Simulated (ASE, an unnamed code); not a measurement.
# ThTi2O6 (C2/m) (108 atoms): support functions against a reference

Wanted: errors and times of a linear-scaling basis for ThTi2O6 (C2/m) (108 atoms). A setting counts as converged where the r.m.s. difference of forces stays under 1 % of the r.m.s. force.

Calculated with the unnamed code; Kohn-Sham DFT, PBE, PAW (set soft_2), plane waves.

## (1) The starting structure

The cell holds 108 atoms: 12 Th, 24 Ti and 72 O. Its edges and angles: a = 9.822 Å, b = 11.472 Å, c = 14.072 Å, α = 90.0°, β = 118.8°, γ = 90.0°. It derives from ThTi2O6 (C2/m), repeated 1×3×2. ThTi2O6, space group C2/m, structure from the Crystallography Open Database, 1 x 3 x 2 conventional cells; every coordinate displaced by a Gaussian of 0.01 Å.

Before any run, some limits are plain. Sampling is at Γ alone, for a cell whose shortest periodic width is 9 Å. No spin–orbit coupling is included, so levels derived from the heavy atoms are approximate.

## (2) Plane-wave single point

This run is the reference for what follows, at a cutoff of 420 eV.

File input.yaml:

```yaml
crystal:
  lattice:
    - [9.822, 0.0, 0.0]
    - [0.0, 11.472, 0.0]
    - [-6.78784, 0.0, 12.32665]
  atoms:
    - { symbol: Th, position: [0.00075, 0.0016, 0.00114] }
    - { symbol: Th, position: [0.5009, 0.16598, 0.00014] }
    - { symbol: Ti, position: [0.82186, 0.00015, 0.19713] }
    - { symbol: Ti, position: [0.17916, 0.0006, 0.30269] }
    - { symbol: Ti, position: [0.32155, 0.16671, 0.19674] }
    - { symbol: Ti, position: [0.67977, 0.16711, 0.30341] }
    - { symbol: O, position: [0.79654, 0.16583, 0.20566] }
    - { symbol: O, position: [0.20117, 0.16665, 0.29446] }
    - { symbol: O, position: [0.29731, 0.00086, 0.20648] }
    - { symbol: O, position: [0.70137, 0.00015, 0.29442] }
    - { symbol: O, position: [0.97457, 0.99897, 0.15734] }
    - { symbol: O, position: [0.02558, 0.99937, 0.34436] }
    - { symbol: O, position: [0.475, 0.16717, 0.15758] }
    - { symbol: O, position: [0.52568, 0.16679, 0.3431] }
    - { symbol: O, position: [0.6604, 0.99963, 0.05901] }
    - { symbol: O, position: [0.33948, 0.00026, 0.44146] }
    - { symbol: O, position: [0.16028, 0.16647, 0.05954] }
    - { symbol: O, position: [0.83893, 0.16603, 0.44157] }
    - { symbol: Th, position: [1.0e-05, 0.00026, 0.50022] }
    - { symbol: Th, position: [0.50252, 0.1672, 0.49983] }
    - { symbol: Ti, position: [0.82152, 0.99957, 0.69676] }
    - { symbol: Ti, position: [0.17841, 0.00035, 0.80134] }
    - { symbol: Ti, position: [0.32132, 0.16577, 0.69658] }
    - { symbol: Ti, position: [0.67596, 0.16615, 0.80204] }
    - { symbol: O, position: [0.79781, 0.16438, 0.70602] }
    - { symbol: O, position: [0.2013, 0.16617, 0.7941] }
    - { symbol: O, position: [0.29735, 6.0e-05, 0.70511] }
    - { symbol: O, position: [0.70036, 0.99941, 0.79374] }
    - { symbol: O, position: [0.976, 0.00169, 0.65729] }
    - { symbol: O, position: [0.02646, 0.00074, 0.84264] }
    - { symbol: O, position: [0.47308, 0.1677, 0.65685] }
    - { symbol: O, position: [0.52615, 0.16561, 0.84386] }
    - { symbol: O, position: [0.6601, 0.99872, 0.55842] }
    - { symbol: O, position: [0.33945, 0.00044, 0.94102] }
    - { symbol: O, position: [0.15943, 0.16642, 0.55855] }
    - { symbol: O, position: [0.84134, 0.16578, 0.94117] }
    - { symbol: Th, position: [0.00201, 0.33406, 0.00025] }
    - { symbol: Th, position: [0.49916, 0.50147, 0.99952] }
    - { symbol: Ti, position: [0.82072, 0.33281, 0.19744] }
    - { symbol: Ti, position: [0.17731, 0.33281, 0.30302] }
    - { symbol: Ti, position: [0.32177, 0.50019, 0.19737] }
    - { symbol: Ti, position: [0.6792, 0.50067, 0.30345] }
    - { symbol: O, position: [0.79747, 0.49963, 0.20571] }
    - { symbol: O, position: [0.20316, 0.49978, 0.29483] }
    - { symbol: O, position: [0.29675, 0.33267, 0.20596] }
    - { symbol: O, position: [0.70168, 0.33454, 0.29426] }
    - { symbol: O, position: [0.97168, 0.33252, 0.15657] }
    - { symbol: O, position: [0.02488, 0.33422, 0.34271] }
    - { symbol: O, position: [0.47394, 0.49934, 0.15687] }
    - { symbol: O, position: [0.52691, 0.49905, 0.34394] }
    - { symbol: O, position: [0.65984, 0.33256, 0.05823] }
    - { symbol: O, position: [0.33923, 0.33347, 0.4399] }
    - { symbol: O, position: [0.15971, 0.49903, 0.05776] }
    - { symbol: O, position: [0.83948, 0.50244, 0.4416] }
    - { symbol: Th, position: [0.99958, 0.33431, 0.49906] }
    - { symbol: Th, position: [0.50071, 0.49927, 0.49987] }
    - { symbol: Ti, position: [0.82108, 0.33111, 0.69774] }
    - { symbol: Ti, position: [0.17698, 0.3322, 0.80273] }
    - { symbol: Ti, position: [0.32137, 0.50111, 0.69762] }
    - { symbol: Ti, position: [0.67821, 0.50014, 0.80226] }
    - { symbol: O, position: [0.79866, 0.49936, 0.7054] }
    - { symbol: O, position: [0.20109, 0.49866, 0.79415] }
    - { symbol: O, position: [0.29844, 0.33363, 0.7064] }
    - { symbol: O, position: [0.69897, 0.33311, 0.79301] }
    - { symbol: O, position: [0.97657, 0.33389, 0.65916] }
    - { symbol: O, position: [0.02765, 0.33439, 0.8438] }
    - { symbol: O, position: [0.47389, 0.50074, 0.65784] }
    - { symbol: O, position: [0.52599, 0.50151, 0.84293] }
    - { symbol: O, position: [0.66089, 0.33214, 0.5586] }
    - { symbol: O, position: [0.33839, 0.33393, 0.94165] }
    - { symbol: O, position: [0.1604, 0.50009, 0.5585] }
    - { symbol: O, position: [0.83875, 0.50111, 0.94062] }
    - { symbol: Th, position: [0.00013, 0.66692, 0.99865] }
    - { symbol: Th, position: [0.50019, 0.83278, 0.99971] }
    - { symbol: Ti, position: [0.82101, 0.66784, 0.19653] }
    - { symbol: Ti, position: [0.17794, 0.66572, 0.30176] }
    - { symbol: Ti, position: [0.32256, 0.83244, 0.19778] }
    - { symbol: Ti, position: [0.67673, 0.83383, 0.30083] }
    [... 24 atom lines left out ...]
    - { symbol: O, position: [0.47256, 0.83337, 0.6558] }
    - { symbol: O, position: [0.52556, 0.83186, 0.84267] }
    - { symbol: O, position: [0.65933, 0.66695, 0.55722] }
    - { symbol: O, position: [0.34332, 0.66507, 0.94291] }
    - { symbol: O, position: [0.15941, 0.83393, 0.55795] }
    - { symbol: O, position: [0.84003, 0.83258, 0.94216] }
kpoints:
  mp_grid: { grid: [1, 1, 1] }
hamiltonian:
  xc: pbe
scf:
  occupations: { method: fixed }
output:
  forces: true
  stress: true
  populations: true
  dos:
    method: { smearing: { sigma: 0.1 } }
    de: 0.1
    projected: { site_lists: { O: [O], Th: [Th], Ti: [Ti] } }
  eigenvalues: true
  write_density: true
  write_potential: true
  volumetric_format: npy
```

Run with:

```
dft run input.yaml --threads 4 --pin off --max-ram 15872MiB --backend cpu --events-out ev --progress --plain --runs-dir out
```

Numbers of over 12 decimals in the logs are rounded to 6 here.

The log of the run:

```text
Th: projections on atomic orbitals take those of the free atom [Xe 4f14 5d10] 5f0 6s2 6p6 6d2 7s2, of charge +0.00 (hamiltonian.pseudopotentials.projection_atoms); the dataset's partial waves leave at most 9.8e-5 of an orbital's norm unspanned inside its sphere
Engine: dft, aarch64-unknown-linux-gnu
Pseudopotentials: kind: paw
Pseudopotential: Th, paw, valence charge 12, recommended cutoff 420 eV (normal), Th.paw
Pseudopotential: Ti, paw, valence charge 12, recommended cutoff 420 eV (normal), Ti.paw
Pseudopotential: O, paw, valence charge 6, recommended cutoff 420 eV (normal), O.paw
[... 5 lines on functional and potentials left out ...]
Crystal: 108 atoms, lattice volume = 1388.942 Å³
Basis set: ecut = 420 eV, 27193 PW (Γ), exchange–correlation on 144×160×192 points (8 copies of the dense FFT grid, shifted against one another)
Bands: 540, of which v1, the nominal top of the filled ones, is band 432 counted from 1 (431 counted from 0)
Symmetry: 1 space group operations
Space group: P1 (ITA 1), of the structure as read, at distance tolerance 1.1e-4 Å
k-points: 1
[... 7 lines on functional and potentials left out ...]
Initial density: superposition of atomic densities (neutral atoms: chi_scale 0, normalization atom), corrected by the library's trained network
Initial wavefunctions: pseudopotential atomic-orbital guess
Functional: x = pbe(κ = 0.804, μ = 0.219515), c = pbe(β = 0.066725)
SCF iter   1: F=—  HF=-259828.815560 eV  |F-HF|=—  |Δ(HF+E_count)|=         —  Δρ=2.69e-3  dr2=4.08e-2  ethr=1.77e-3  ⟨swp⟩=3.0  Hψ=1756  notcnv=0  defer=101
preconditioner: auto → Resta (q_TF=auto, 2.521 Å⁻¹)  ε∞=6.2  [insulator: Δε(μ)=3.241 eV  Ē_g=11.071 eV  n_scr=362 (ndim 8)  ℏωp=25.4 eV  f_vac=0.076  ε∞_Penn≈6.2]
SCF iter   2: F=—  HF=-259828.847071 eV  |F-HF|=—  |Δ(HF+E_count)|=   3.15e-2  Δρ=1.41e-3  dr2=7.73e-3  ethr=4.73e-6  ⟨swp⟩=3.0  Hψ=1465  notcnv=0  defer=106
SCF iter   3: F=—  HF=-259828.859900 eV  |F-HF|=—  |Δ(HF+E_count)|=   1.28e-2  Δρ=6.59e-4  dr2=2.48e-3  ethr=8.95e-7  ⟨swp⟩=2.0  Hψ=657  notcnv=0  defer=106
SCF iter   4: F=—  HF=-259828.863771 eV  |F-HF|=—  |Δ(HF+E_count)|=   3.87e-3  Δρ=1.05e-4  dr2=1.40e-4  ethr=2.87e-7  ⟨swp⟩=2.0  Hψ=763  notcnv=0  defer=101
SCF iter   5: F=—  HF=-259828.863929 eV  |F-HF|=—  |Δ(HF+E_count)|=   1.59e-4  Δρ=6.67e-5  dr2=7.30e-5  ethr=1.62e-8  ⟨swp⟩=2.0  Hψ=870  notcnv=0  defer=101
SCF iter   6: F=—  HF=-259828.865926 eV  |F-HF|=—  |Δ(HF+E_count)|=   2.00e-3  Δρ=3.69e-5  dr2=1.94e-5  ethr=8.44e-9  ⟨swp⟩=2.0  Hψ=870  notcnv=0  defer=101
SCF iter   7: F=—  HF=-259828.865929 eV  |F-HF|=—  |Δ(HF+E_count)|=   3.30e-6  Δρ=1.05e-5  dr2=1.65e-6  ethr=2.25e-9  ⟨swp⟩=2.0  Hψ=655  notcnv=0  defer=101
SCF iter   8: F=—  HF=-259828.865931 eV  |F-HF|=—  |Δ(HF+E_count)|=   1.55e-6  Δρ=5.73e-6  dr2=5.15e-7  ethr=1.91e-10  ⟨swp⟩=2.0  Hψ=763  notcnv=0  defer=101
SCF iter   9: F=—  HF=-259828.865931 eV  |F-HF|=—  |Δ(HF+E_count)|=   1.81e-7  Δρ=3.32e-6  dr2=1.60e-7  ethr=5.96e-11  ⟨swp⟩=2.0  Hψ=763  notcnv=0  defer=101
SCF iter  10: F=-259828.865931 eV  HF=-259828.865931 eV  |F-HF|=5.62e-9  |Δ(HF+E_count)|=   1.45e-8  Δρ=9.90e-7  dr2=1.57e-8  ethr=1.16e-11  ⟨swp⟩=20.0  Hψ=4492  notcnv=0
SCF 1 converged in 10 iterations: F = -259828.865931 eV  dr2 = 1.57e-8
  greatest PAW one-centre occupation: 0.999 electrons in one spin orbital (limit 2), on the Ti atom at site 57 (counted from 0), in its partial waves of l = 0
SCF converged after 10 iterations
Free energy (F): -259828.865931 eV
Harris-Foulkes:  -259828.865931 eV  (|F-HF|=5.62e-9)
Internal energy: -259828.865931 eV  (E = F + TS)
E sigma→0 (E₀):  -259828.865931 eV
Fermi energy:    8.480798 eV
--- Per-component energies (eV) ---
  E_band       = -5183.339403
  E_kinetic    = 21960.879348
  E_local      = -59882.561850  (includes V_loc(G=0)·N_el)
  E_nonlocal   = 5418.141775
  E_hartree    = 23188.771705
  E_xc         = -12381.143885
  E_vxc        = -11915.289794  (∫ρ·V_xc dr)
  E_paw        = -181051.492690  (= ΣΔE_a)
  E_vpaw       = -7142.234594  (= ΣTr[D̂ρ^β])
  E_aug_tail   = 0.179600  (compensation charges beyond the density's cutoff)
  E_ewald      = -57081.639935
  E_smearing   = -0.000000  (= −TS)
  E_closure    = -0.000000  (closes the sum)
  Σ components = -259828.865931   (vs F -259828.865931, Δ=0.00e0)
--- Forces (eV/Å), atoms counted from 1 ---
  atom   1  Th     0.14494010    -0.27945499    -0.17792447
  atom   2  Th    -0.22349934     0.34705194     0.03793558
  atom   3  Ti     0.96061747     0.01343745     1.06404319
  atom   4  Ti    -1.11020501    -0.19244724    -0.46719076
  atom   5  Ti     1.04354882     0.06631846     1.10630126
  atom   6  Ti    -1.10566893    -0.08113231    -0.96981049
  atom   7  O     -1.21457716     0.06085546     0.25101474
  atom   8  O      1.23423867     0.09358623    -0.23481224
  atom   9  O     -1.21416278    -0.31546692     0.09020757
  atom  10  O      1.29254226    -0.00239932    -0.31499512
  atom  11  O      0.94940156     0.07971527    -1.08467770
  atom  12  O     -0.80515748     0.07296678     0.71474391
  atom  13  O      0.94899150    -0.01994945    -1.11028580
  atom  14  O     -0.93945819     0.02029898     1.09385786
[...]
atom 107  O     -0.81443803    -0.18651648    -0.82656949
  atom 108  O      0.89995114     0.12302902     1.31280604
  max |Σ_I F_I| component: 1.21e-5 eV/Å
--- Stress (GPa, compression-positive) ---
        1.726032       0.093952       2.471282
        0.093952       5.039284      -0.014984
        2.471282      -0.014984       6.807780
  P = ⅓ Tr σ = 4.5244 GPa (45.244 kbar)
--- Band table (eV) ---
  k-point 0: bands = ["-47.5154", "-47.4735", "-47.4668", "-47.4532", [... 524 levels ...], "13.8042", "13.8117", "13.8152", "13.8240", "13.8358", "13.8499", "13.8632", "13.8799", "13.8979", "13.9249", "13.9456", "13.9466"]
--- Löwdin populations: 108 sites ---
  site symbol       q [e]
     0     Th     10.8070
     1     Th     10.8127
     2     Ti     10.6818
[...]
107      O      6.5266
  spilling = 0.003117 (of n_electrons = 864.000000)
```

It took 49 s on 4 threads of Arm Neoverse V1, shared host; peak memory 2.3 GiB; 3.2 min of CPU time.

Read from the output:

```yaml
free_energy: -259828.8659 eV
free_energy_per_atom: -2405.8228 eV/atom
scf_cycles: 10
pressure: 4.524 GPa
r_m_s_force_component: 0.7695 eV/Å
longest_force: 2.06 eV/Å
fermi_energy: 8.481 eV
spacing_of_highest_filled_and_lowest_empty_level: 3.236 eV
spilling_of_the_projection: 0.003117
```

Neighbours are counted within 2.64 Å (O-Ti), 3.18 Å (O-Th).

Length of the force by element and coordination:

| element | coordination | atoms | mean length of the force (eV/Å) | spread | least | most |
| --- | --- | --- | --- | --- | --- | --- |
| O | all | 72 | 1.45 | 0.220 | 0.917 | 2.06 |
| O | 3 | 48 | 1.52 | 0.238 | 0.917 | 2.06 |
| O | 4 | 24 | 1.32 | 0.079 | 1.19 | 1.49 |
| Th | all | 12 | 0.365 | 0.180 | 0.137 | 0.725 |
| Ti | all | 24 | 1.18 | 0.262 | 0.709 | 1.53 |

Löwdin charges by element and coordination (they lack the spilled electrons, 0.025 e an atom on average):

| element | coordination | atoms | mean charge (e) | spread | least | most |
| --- | --- | --- | --- | --- | --- | --- |
| O | all | 72 | -0.600 | 0.0628 | -0.691 | -0.52 |
| O | 3 | 48 | -0.559 | 0.0288 | -0.596 | -0.52 |
| O | 4 | 24 | -0.682 | 0.0035 | -0.691 | -0.677 |
| Th | all | 12 | 1.19 | 0.0072 | 1.18 | 1.20 |
| Ti | all | 24 | 1.32 | 0.0022 | 1.31 | 1.32 |

States in the cell by windows of 1 eV, zero at the Fermi level; the larger projections on atomic orbitals stand beside the total:

| from (eV) | to (eV) | total | O p | Ti d | Th p | O s |
| --- | --- | --- | --- | --- | --- | --- |
| -18 | -17 | 37.9 | 0.5 | 1.0 | 10.4 | 21.6 |
| -17 | -16 | 61.9 | 0.5 | 3.1 | 5.4 | 45.7 |
| -16 | -15 | 35.8 | 0.1 | 2.0 | 0.1 | 30.7 |
| -15 | -14 | 23.9 | 1.4 | 0.1 | 19.1 | 2.8 |
| -14 | -13 | 30.5 | 1.4 | 0.7 | 18.8 | 8.9 |
| -13 | -12 | 17.6 | 0.8 | 0.3 | 10.5 | 5.5 |
| -12 | -5 | 0.0 | 0.0 | 0.0 | 0.0 | 0.0 |
| -5 | -4 | 19.2 | 13.1 | 3.7 | 0.0 | 0.1 |
| -4 | -3 | 108.4 | 75.8 | 19.8 | 0.5 | 0.6 |
| -3 | -2 | 97.1 | 72.5 | 13.9 | 1.4 | 0.9 |
| -2 | -1 | 100.4 | 83.1 | 8.1 | 1.1 | 0.7 |
| -1 | 0 | 101.4 | 91.4 | 2.9 | 1.1 | 0.4 |
| 0 | 1 | 5.6 | 5.0 | 0.1 | 0.2 | 0.0 |
| 1 | 3 | 0.0 | 0.0 | 0.0 | 0.0 | 0.0 |
| 3 | 4 | 63.2 | 6.6 | 51.4 | 0.0 | 0.3 |
| 4 | 5 | 82.9 | 12.9 | 59.6 | 0.0 | 0.4 |

With fixed occupations the program's Fermi level is the highest filled level; weight inside the gap is the broadening of levels at its edges.

Between -26 and -18 eV lie 8 more states.

The stored curve holds about 648 of the 864 electrons; the rest, give or take the few that broadening carries across the Fermi level, lie in deeper levels below its range.

The levels nearest the highest filled one (over half full), pooled over k-points and spins:

| level less the highest filled one (eV) | occupation |
| --- | --- |
| -0.142 | 2 |
| -0.120 | 2 |
| -0.0523 | 2 |
| -0.0372 | 2 |
| -0.0125 | 2 |
| 0 | 2 |
| 3.24 | 0 |
| 3.25 | 0 |
| 3.27 | 0 |
| 3.29 | 0 |
| 3.38 | 0 |
| 3.47 | 0 |

Electrostatic potential energy in the ac plane at fractional y = 0.000, with atoms of Th and Ti and O within 0.2 Å of it. With pseudopotentials it is smooth inside the atoms' cores, unlike the true potential.

Ten even steps from '_' (-50 eV) to '@' (16 eV), each cell a mean:
```
__..++%%@@@@@@@@%%==--++%%@@@@@@@@@@@@@@@@@@@@%%##--____
++##%%@@@@@@@@%%--..::##@@@@@@@@@@@@@@@@@@@@@@%%##++----
##++**%%@@%%%%##****%%@@@@@@@@@@@@@@@@@@@@@@@@@@%%%%%%%%
....==##++====++##@@@@@@@@@@@@@@@@@@@@%%####@@@@@@@@@@++
==++**==------++%%@@@@@@@@@@@@@@@@@@**::..==%%@@@@@@%%++
@@%%**==--==**%%%%##%%@@@@@@@@@@@@%%==--++%%##******%%%%
%%%%%%####%%%%++::::**@@@@@@@@@@@@@@@@%%%%**==----==##%%
::**@@@@@@@@**--::++@@@@@@@@@@@@@@@@@@%%**==----==**++::
==%%@@@@@@@@@@%%@@@@@@@@@@@@@@@@@@@@@@%%**++++**##**--::
########%%@@@@@@@@@@@@@@@@@@@@@@@@%%++==++%%%%@@@@%%####
....::++##@@@@@@@@@@@@@@@@@@@@@@%%==..::**@@@@@@@@%%##==
____..++%%@@@@@@@@@@@@@@@@@@@@@@%%++++%%@@@@@@@@%%++..__
__..++%%@@@@@@@@%%==--++%%@@@@@@@@@@@@@@@@@@@@%%##--____
++##%%@@@@@@@@%%--..--##@@@@@@@@@@@@@@@@@@@@@@%%##++----
**++**%%@@%%####****%%@@@@@@@@@@@@@@@@@@@@@@@@@@%%%%%%%%
....==##++====++##@@@@@@@@@@@@@@@@@@@@%%####@@@@@@@@%%++
==**##==------++%%@@@@@@@@@@@@@@@@@@**::..==%%@@@@@@%%++
@@%%**==--==**%%%%##%%@@@@@@@@@@@@%%==--++####******%%%%
%%%%%%####%%%%++..::**@@@@@@@@@@@@@@@@%%%%**==----==##%%
::**@@@@@@@@**--::**@@@@@@@@@@@@@@@@@@%%**==----==**++::
==%%@@@@@@@@@@%%@@@@@@@@@@@@@@@@@@@@@@%%**++++**##**--..
########%%@@@@@@@@@@@@@@@@@@@@@@@@%%++==++%%@@@@@@%%####
..__..++##@@@@@@@@@@@@@@@@@@@@@@%%--..::**@@@@@@@@%%##==
____..++%%@@@@@@@@@@@@@@@@@@@@@@%%++**%%@@@@@@@@%%++..__
```
Columns run along a (9.8 Å; values clipped at the 3rd and 97th percentile), rows up along c (14.1 Å). Atoms in or near the plane, at fractional coordinates: Th at (0.00, 0.00), Ti at (0.82, 0.20), Ti at (0.18, 0.30), O at (0.30, 0.21), O at (0.70, 0.29), O at (0.97, 0.16), O at (0.03, 0.34), O at (0.66, 0.06), O at (0.34, 0.44), Th at (0.00, 0.50), Ti at (0.82, 0.70), Ti at (0.18, 0.80), O at (0.30, 0.71), O at (0.70, 0.79) and more.

(Continued in part 2 of 2.)

[Logs are printed without paths, hosts, clocks, repeated set-up lines and the standing remarks that a program may print on its own settings, such as how far it seeks lower states.]

[Hosts, paths, dates, database ids (printed as entryN), source tags and the programs' standing remarks are cut or masked in the printed files.]
